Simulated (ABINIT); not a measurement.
# Be2C (Fm-3m): G0W0 with ABINIT, start to end, part 3 of 3

How does a plane-wave GW calculation on Be2C (Fm-3m) run from the first input to the gap?

ABINIT 10.8.3; PBE and many-body steps on it, plane waves. Known limits of the many-body steps: not at the basis limit; coarse k mesh.

So far. Step 3 (Bands along the symmetry lines): The gap is 1.174 eV, as in the run before at this level. Step 4 (Empty states on the mesh, 4×4×4 mesh, 34 bands): On this mesh the gap is 1.174 eV.

The database entry behind the starting cell differs from later determinations by our own check (0.1 to 0.3 % short, probably kX units), so it need not match the best structure at ambient conditions.

## 5. Screening, 4×4×4 mesh, 30 bands, screening to 130.6 eV

The RPA dielectric matrix is built and inverted for each q.

This step: RPA screening on PBE, plane waves, norm-conserving pseudopotentials.

Input file run.abi:

```
acell 3*1.0 Angstrom
rprim 
  -0.000000000000 2.165000000000 2.165000000000
  2.165000000000 0.000000000000 2.165000000000
  2.165000000000 2.165000000000 -0.000000000000
ntypat 2
znucl 4 6
natom 3
typat 1 1 2
xred 
  0.250000000000 0.250000000000 0.250000000000
  0.750000000000 0.750000000000 0.750000000000
  0.000000000000 0.000000000000 0.000000000000
pp_dirpath "pseudos"
pseudos "Be.upf, C.upf"
ecut 38
ngkpt 4 4 4
nshiftk 1
shiftk 0 0 0
kptopt 1
chksymbreak 0
istwfk *1
occopt 1
irdwfk 1
optdriver 3
nband 30
ecuteps 4.8
inclvkb 2
awtr 1
symchi 1
indata_prefix "in"
outdata_prefix "out"
tmpdata_prefix "tmp"
```

Run with:

```console
> OMP_NUM_THREADS=1 mpirun -n 4 abinit run.abi > log
```

Numbers of over 12 decimals in the logs are rounded to 6 here.

What it wrote:

```text
.Version 10.8.3 of ABINIT. v10.8.2 released Aug 2026.

 Symmetries : space group Fm -3 m (#225); Bravais cF (face-center cubic)
[... echo of the input left out ...]
== DATASET  1 ==================================================================
-   mpi_nproc: 4, omp_nthreads: 1 (-1 if OMP is not activated)

--- !DatasetInfo
iteration_state: {dtset: 1, }
dimensions: {natom: 3, nkpt: 8, mband: 30, nsppol: 1, nspinor: 1, nspden: 1, mpw: 1540, }
cutoff_energies: {ecut:  38.0, pawecutdg:  -1.0, }
electrons: {nelect:   1.20000000E+01, charge:   0.00000000E+00, occopt:   1.00000000E+00, tsmear:   1.00000000E-02, }

 SCREENING: Calculation of the susceptibility and dielectric matrices

 Based on a program developped by R.W. Godby, V. Olevano, G. Onida, and L. Reining.
 Incorporated in ABINIT by V. Olevano, G.-M. Rignanese, and M. Torrent.
.Using double precision arithmetic ; gwpc =  8

[... cell and pseudopotentials left out ...]
--------------------------------------------------------------------------------

 ==== K-mesh for the wavefunctions ====
 Number of points in the irreducible wedge :     8
[... list of points left out ...]
 Together with 48 symmetry operations and time-reversal symmetry
 yields    64 points in the full Brillouin Zone.

 ==== Q-mesh for the screening function ====
 Number of points in the irreducible wedge :     8
[... list of points left out ...]
 Together with 48 symmetry operations and time-reversal symmetry
 yields    64 points in the full Brillouin Zone.

 setmesh: FFT mesh size selected  =    24x   24x   24
          total number of points  =        13824

 vcoul_init : cutoff-mode = AUXILIARY_FUNCTION
 q-points for optical limit:   1
     1)      0.000010    0.000020    0.000030

- screening: taking advantage of time-reversal symmetry
- Maximum band index for partially occupied states nbvw = 6
- Remaining bands to be divided among processors   nbcw = 24
- Number of bands treated by each node ~6

 Number of electrons calculated from density =   12.0000; Expected =   12.0000
 average of density, n =  0.087616
 r_s =    1.3967
 omega_plasma =   28.5526 [eV]

 calculating chi0 at frequencies [eV] :
  1    0.000000E+00    0.000000E+00
  2    0.000000E+00    2.855263E+01

--------------------------------------------------------------------------------
  q-point number  1        q = ( 0.000000, 0.000000, 0.000000) [r.l.u.]
--------------------------------------------------------------------------------
[... chi0 elements left out ...]
 For q-point:  0.000010 0.000020 0.000030
  dielectric constant =   8.2574
  dielectric constant without local fields =   9.0145

  Average fulfillment of the sum rule on Im[epsilon] for q-point    1 :     51.53  [%]
[... wings left out ...]
  q-point number  2        q = ( 0.250000, 0.000000, 0.000000) [r.l.u.]
--------------------------------------------------------------------------------
[... chi0 elements left out ...]
  Average fulfillment of the sum rule on Im[epsilon] for q-point    2 :     71.10  [%]

 [... 6 further q-points ...]
```

Run time: 5.1 s. Hardware: 4 MPI ranks of Arm Neoverse N1, shared host; peak memory 0.37 GiB.

This step gave:

| Property | Result |
| --- | --- |
| ε∞ with local fields, on this mesh, along the program's q direction | 8.257 |
| the same without local fields | 9.014 |
| plasma frequency | 28.55 eV |
| plane waves in the screening matrix | 65 |

Local fields lower ε∞ by 8 %. On a Γ-centred mesh this coarse the value itself is usually too large, while a short band sum pulls it down.

## 6. Self-energy, 4×4×4 mesh, 30 bands, screening to 130.6 eV

The self-energy is evaluated for the states that the input lists, and the levels follow from it, in one-shot runs by the linearised quasiparticle equation.

This step: G0W0 on PBE, plane waves, norm-conserving pseudopotentials.

run.abi, as its differences from that of step 5:

```diff
@@ -24,8 +24,17 @@
 irdwfk 1
-optdriver 3
+optdriver 4
 nband 30
+gwcalctyp 0
+ecutsigx 38
+symsigma 1
+nkptgw 2
+kptgw 
+  0.0000000000 0.0000000000 0.0000000000
+  0.5000000000 0.5000000000 0.0000000000
+bdgw 
+  4 9
+  5 8
 ecuteps 4.8
-inclvkb 2
-awtr 1
-symchi 1
+irdscr 1
+ppmodel 1
 indata_prefix "in"
```

What it wrote:

```text
.Version 10.8.3 of ABINIT. v10.8.2 released Aug 2026.

 Symmetries : space group Fm -3 m (#225); Bravais cF (face-center cubic)
[... echo of the input left out ...]
== DATASET  1 ==================================================================
-   mpi_nproc: 4, omp_nthreads: 1 (-1 if OMP is not activated)

--- !DatasetInfo
iteration_state: {dtset: 1, }
dimensions: {natom: 3, nkpt: 8, mband: 30, nsppol: 1, nspinor: 1, nspden: 1, mpw: 1540, }
cutoff_energies: {ecut:  38.0, pawecutdg:  -1.0, }
electrons: {nelect:   1.20000000E+01, charge:   0.00000000E+00, occopt:   1.00000000E+00, tsmear:   1.00000000E-02, }

 SIGMA: Calculation of the GW corrections

 Based on a program developped by R.W. Godby, V. Olevano, G. Onida, and L. Reining.
 Incorporated in ABINIT by V. Olevano, G.-M. Rignanese, and M. Torrent.
.Using double precision arithmetic ; gwpc =  8

[... cell and pseudopotentials left out ...]
--------------------------------------------------------------------------------

 ==== K-mesh for the wavefunctions ====
 Number of points in the irreducible wedge :     8
[... list of points left out ...]
 Together with 48 symmetry operations and time-reversal symmetry
 yields    64 points in the full Brillouin Zone.

 ==== Q-mesh for screening function ====
 Number of points in the irreducible wedge :     8
[... list of points left out ...]
 Together with 48 symmetry operations and time-reversal symmetry
 yields    64 points in the full Brillouin Zone.

 vcoul_init : cutoff-mode = AUXILIARY_FUNCTION
 q-points for optical limit:   1
     1)      0.000010    0.000020    0.000030
 setmesh: FFT mesh size selected  =    36x   36x   36
          total number of points  =        46656

 Number of electrons calculated from density =   12.0000; Expected =   12.0000
 average of density, n =  0.087616
 r_s =    1.3967
 omega_plasma =   28.5526 [eV]

 === KS Band Gaps ===
  >>>> For spin  1
   Minimum direct gap =   4.1717 [eV], located at k-point      :   0.0000  0.0000  0.0000
   Fundamental gap    =   1.1744 [eV], Top of valence bands at :   0.0000  0.0000  0.0000
                                       Bottom of conduction at :   0.5000  0.5000  0.0000
 SIGMA fundamental parameters:
 PLASMON POLE MODEL  1
 number of plane-waves for SigmaX                 1471
 number of plane-waves for SigmaC and W             65
 number of plane-waves for wavefunctions          1471
 number of bands                                    30
 number of independent spin polarizations            1
 number of spinorial components                      1
 number of k-points in IBZ                           8
 number of q-points in IBZ                           8
 number of symmetry operations                      48
 number of k-points in BZ                           64
 number of q-points in BZ                           64
 number of frequencies for dSigma/dE                 9
 frequency step for dSigma/dE [eV]                0.25
 number of omega for Sigma on real axis              0
 max omega for Sigma on real axis  [eV]           0.00
 zcut for avoiding poles [eV]                     0.10

 EPSILON^-1 parameters (SCR file):
 dimension of the eps^-1 matrix on file             65
 dimension of the eps^-1 matrix used                65
 number of plane-waves for wavefunctions          1471
 number of bands                                    30
 number of q-points in IBZ                           8
 number of frequencies                               2
 number of real frequencies                          1
 number of imag frequencies                          1

 matrix elements of self-energy operator (all in [eV])

 Perturbative Calculation

--- !SelfEnergy_ee
iteration_state: {dtset: 1, }
kpoint     : [   0.000,    0.000,    0.000, ]
spin       : 1
KS_gap     :    4.172
QP_gap     :    5.106
Delta_QP_KS:    0.935
data: !SigmaeeData |
     Band     E0 <VxcDFT>   SigX SigC(E0)      Z dSigC/dE  Sig(E)    E-E0       E
        4   8.015 -15.028 -17.183   2.243   0.806  -0.240 -14.958   0.071   8.085
        5   8.015 -15.028 -17.183   2.243   0.806  -0.240 -14.958   0.071   8.085
        6   8.015 -15.028 -17.183   2.243   0.806  -0.240 -14.958   0.071   8.085
        7  12.187 -11.931  -6.659  -4.057   0.827  -0.209 -10.926   1.005  13.192
        8  12.187 -11.931  -6.659  -4.057   0.827  -0.209 -10.926   1.005  13.192
        9  12.187 -11.931  -6.659  -4.057   0.827  -0.209 -10.926   1.005  13.192

--- !SelfEnergy_ee
iteration_state: {dtset: 1, }
kpoint     : [   0.500,    0.500,    0.000, ]
spin       : 1
KS_gap     :    5.895
QP_gap     :    6.826
Delta_QP_KS:    0.931
data: !SigmaeeData |
     Band     E0 <VxcDFT>   SigX SigC(E0)      Z dSigC/dE  Sig(E)    E-E0       E
        5   3.294 -13.356 -17.222   3.372   0.791  -0.264 -13.747  -0.391   2.903
        6   3.294 -13.356 -17.222   3.372   0.791  -0.264 -13.747  -0.391   2.903
        7   9.189 -11.110  -6.719  -3.739   0.828  -0.208 -10.570   0.540   9.729
        8  13.803 -12.523  -6.887  -4.485   0.821  -0.218 -11.578   0.946  14.748

== END DATASET(S) ==============================================================
================================================================================

 -outvars: echo values of variables after computation  --------
           etotal      0.0000000000E+00
            nband          30
             nkpt           8
          spgroup         225
 [... the other variables as echoed above ...]

 Calculation completed.
```

Wall time 3.3 s (4 MPI ranks); peak memory 0.37 GiB.

This step gave:

| Quantity | Value |
| --- | --- |
| G0W0 gap on the points computed | 1.644 eV |
| starting gap on the mesh | 1.174 eV |
| k of the valence top | 0, 0, 0 |
| k of the conduction bottom | 0.5, 0.5, 0 |
| Z at the valence top | 0.806 |
| Z at the conduction bottom | 0.828 |
| least direct G0W0 gap on the computed points | 5.107 eV |

The gap on the mesh goes from 1.17 eV to 1.64 eV, a correction of +0.47 eV.

Limits: finite bands, cutoff and mesh; coarse k mesh. v1 is the top filled band, c1 the lowest empty one. The levels before and after the correction (eV, zero at the valence-band top of each column):

```tsv
	conduction bottom	valence top
Kohn-Sham	1.17	0.00
G0W0	1.64	0.00
```

```tsv
	level	energy (eV)
Kohn-Sham	Γ v3-v1	0.000
Kohn-Sham	Γ c1-c3	4.172
Kohn-Sham	(0.5 0.5 0) v2-v1	-4.721
Kohn-Sham	(0.5 0.5 0) c1	1.174
Kohn-Sham	(0.5 0.5 0) c2	5.788
G0W0	Γ v3-v1	0.000
G0W0	Γ c1-c3	5.107
G0W0	(0.5 0.5 0) v2-v1	-5.182
G0W0	(0.5 0.5 0) c1	1.644
G0W0	(0.5 0.5 0) c2	6.663
```

## 7. Where the time went

Times are wall times on 4 MPI ranks of Arm Neoverse N1, shared host, good to a factor of about two.

```tsv
step	time	share	memory (GiB)
ground state	9.3 s	31 %	0.29
bands along the symmetry lines	7.6 s	25 %	0.26
empty states on the mesh	4.8 s	16 %	0.25
screening	5.1 s	17 %	0.37
self-energy	3.3 s	11 %	0.37
```

## 8. What came out

| Quantity | Value |
| --- | --- |
| PBE gap | 1.17 eV, indirect |
| G0W0 gap on the mesh | 1.64 eV |
| GW settings | 4×4×4 mesh, 30 bands, screening to 130.6 eV, Godby-Needs plasmon pole |
| known limits | not at the basis limit; coarse k mesh |

G0W0 moves the gap on the mesh from 1.17 eV to 1.64 eV (+0.47 eV), with Z of 0.81 and 0.83 at the edges. Local fields lower the RPA ε∞ on this mesh from 9.01 to 8.26; a Γ-centred mesh this coarse tends to raise both, most where the direct gap is narrow, while a short band sum lowers them. Only 2 of the mesh's irreducible points were corrected, so a valley elsewhere could overtake. Bands and cutoff are finite, so the gap is not at the basis limit. The miss can reach some tenths of an eV and take either sign; the mesh is an error of its own. In the G0W0 run levels were corrected at 2 k points alone, so a gap called «on the mesh» is the least over those, and an edge elsewhere would be missed. The 4×4×4 mesh is coarse for this cell, which bears on the long-range parts of exchange and screening.

[Paths, hosts, dates, memory and timing lines, banners, echoed tables and standing remarks are left out of the program output.]

[Logs are printed without paths, hosts, clocks, repeated set-up lines and the standing remarks that a program may print on its own settings, such as how far it seeks lower states.]

[Runs of the session that timed out or met a known fault of the program may be left out.]

[Hosts, paths, dates, database ids (printed as entryN), source tags and the programs' standing remarks are cut or masked in the printed files.]

[G0W0 gaps are taken among the corrected bands and points alone; a level outside them can change the order at an edge.]

[Where the unnamed code stands beside ABINIT at settings called matched, ABINIT's density can come from a denser mesh and the files from another edition; pairs whose starting gaps differed by over 0.03 eV were left out, so agreement reads better than it is.]
